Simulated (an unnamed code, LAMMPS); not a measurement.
## Aqueous Zn2+ and I-, 1.6 mol of salt per kg of water at 300 K (213 atoms): a reference run and its variants

Density of this cell: 1.39 g/cm³. The cell holds 213 atoms: 69 O, 138 H, 2 Zn and 4 I. Cell: a = 13.096 Å, b = 13.096 Å, c = 13.096 Å, α = 90.0°, β = 90.0°, γ = 90.0°. 69 H2O, 2 Zn2+, 4 I- placed at random, at 1.39 g/cm³; overlaps pushed apart, then 10 ps at 420 K with divalent ions of Li, Roberts, Chakravorty and Merz (J. Chem. Theory Comput. 9, 2733 (2013)); Joung-Cheatham ions (J. Phys. Chem. B 112, 9020 (2008)); SPC/E water (Berendsen, Grigera and Straatsma, J. Phys. Chem. 91, 6269 (1987)). Snapshot after 20 ps at 300 K and fixed volume.

Geometry: as built.

Reference run: Kohn-Sham DFT, PBE+D4, PAW (set soft_2, large core), plane waves (unnamed code), cutoff 420 eV, Γ point, fermi-dirac smearing of 0.05 eV.

```
r.m.s. force component                           : 0.6116 eV/Å
pressure                                         : -1.077 GPa
gap (highest filled to lowest empty level) : 3.001 eV
SCF cycles                                       : 13
time                                             : 12 s on 8 threads of AMD EPYC 9R45, shared host
```

Q: Estimate how much each variant changes the results, and its time and memory.
- functional r2SCAN+D4 (small core, 500 eV)
- support functions medium
- functional PBEsol+D4
- dispersion D3(BJ)
- hamiltonian.dispersion = "d3bjatm", hamiltonian.xc = "pbesol" and scf.n_extra_bands = 2

Each row is set against the plane-wave reference (Kohn-Sham DFT, PBE+D4, PAW (set soft_2, large core), plane waves; r.m.s. force component 0.612 eV/Å). Energies are set beside the reference only for runs with its functional, potentials and electron count. Times are for 8 threads of AMD EPYC 9R45, shared host. The reference's time includes grids, which some other runs skip.

```csv
run,"Δ force, r.m.s. (meV/Å)",share of r.m.s. force (%),Δ energy (meV/atom),Δ pressure (GPa),Δ gap (eV),cycles,time,host memory (GiB)
reference,-,-,-,-,-,13,12 s,3.4
"functional r2SCAN+D4 (small core, 500 eV)",255,41.6,-,-1.87,0.506,10,20 s,6.6
support functions medium,12.1,1.98,-5.83,-0.073,0.0034,18,51 s,4.1
functional PBEsol+D4,118,19.2,-,-0.479,-0.0761,13,11 s,3.4
dispersion D3(BJ),5.66,0.925,-,-0.0289,0,13,11 s,3.4
"hamiltonian.dispersion = "d3bjatm", hamiltonian.xc = "pbesol" and scf.n_extra_bands = 2",120,19.7,-,-0.488,-0.0761,15,8.3 s,2.7
```

Among the changes of functional, dispersion, potentials or spin set against this reference that can be judged, functional PBEsol+D4 moves the forces most, by 118 meV/Å r.m.s. (19 %). Left aside, for changing more than the model or being in doubt: functional r2SCAN+D4 (small core, 500 eV) (255 meV/Å) and hamiltonian.dispersion = "d3bjatm", hamiltonian.xc = "pbesol" and scf.n_extra_bands = 2 (120 meV/Å). The setting support functions medium changes forces by 12 meV/Å r.m.s. At 213 atoms the run with support functions medium takes roughly 4.1 times the time of plane waves (whose run also made extra analyses, so the like-for-like ratio is larger), in 18 SCF cycles against 13. In energy the support functions at preset levels lie below plane waves at 420 eV. Their grid holds more waves than that cutoff, so part of the difference is likely the reference's own basis error. 

[Logs are printed without paths, hosts, clocks, repeated set-up lines and the standing remarks that a program may print on its own settings, such as how far it seeks lower states.]

[Hosts, paths, dates, database ids (printed as entryN), source tags and the programs' standing remarks are cut or masked in the printed files.]
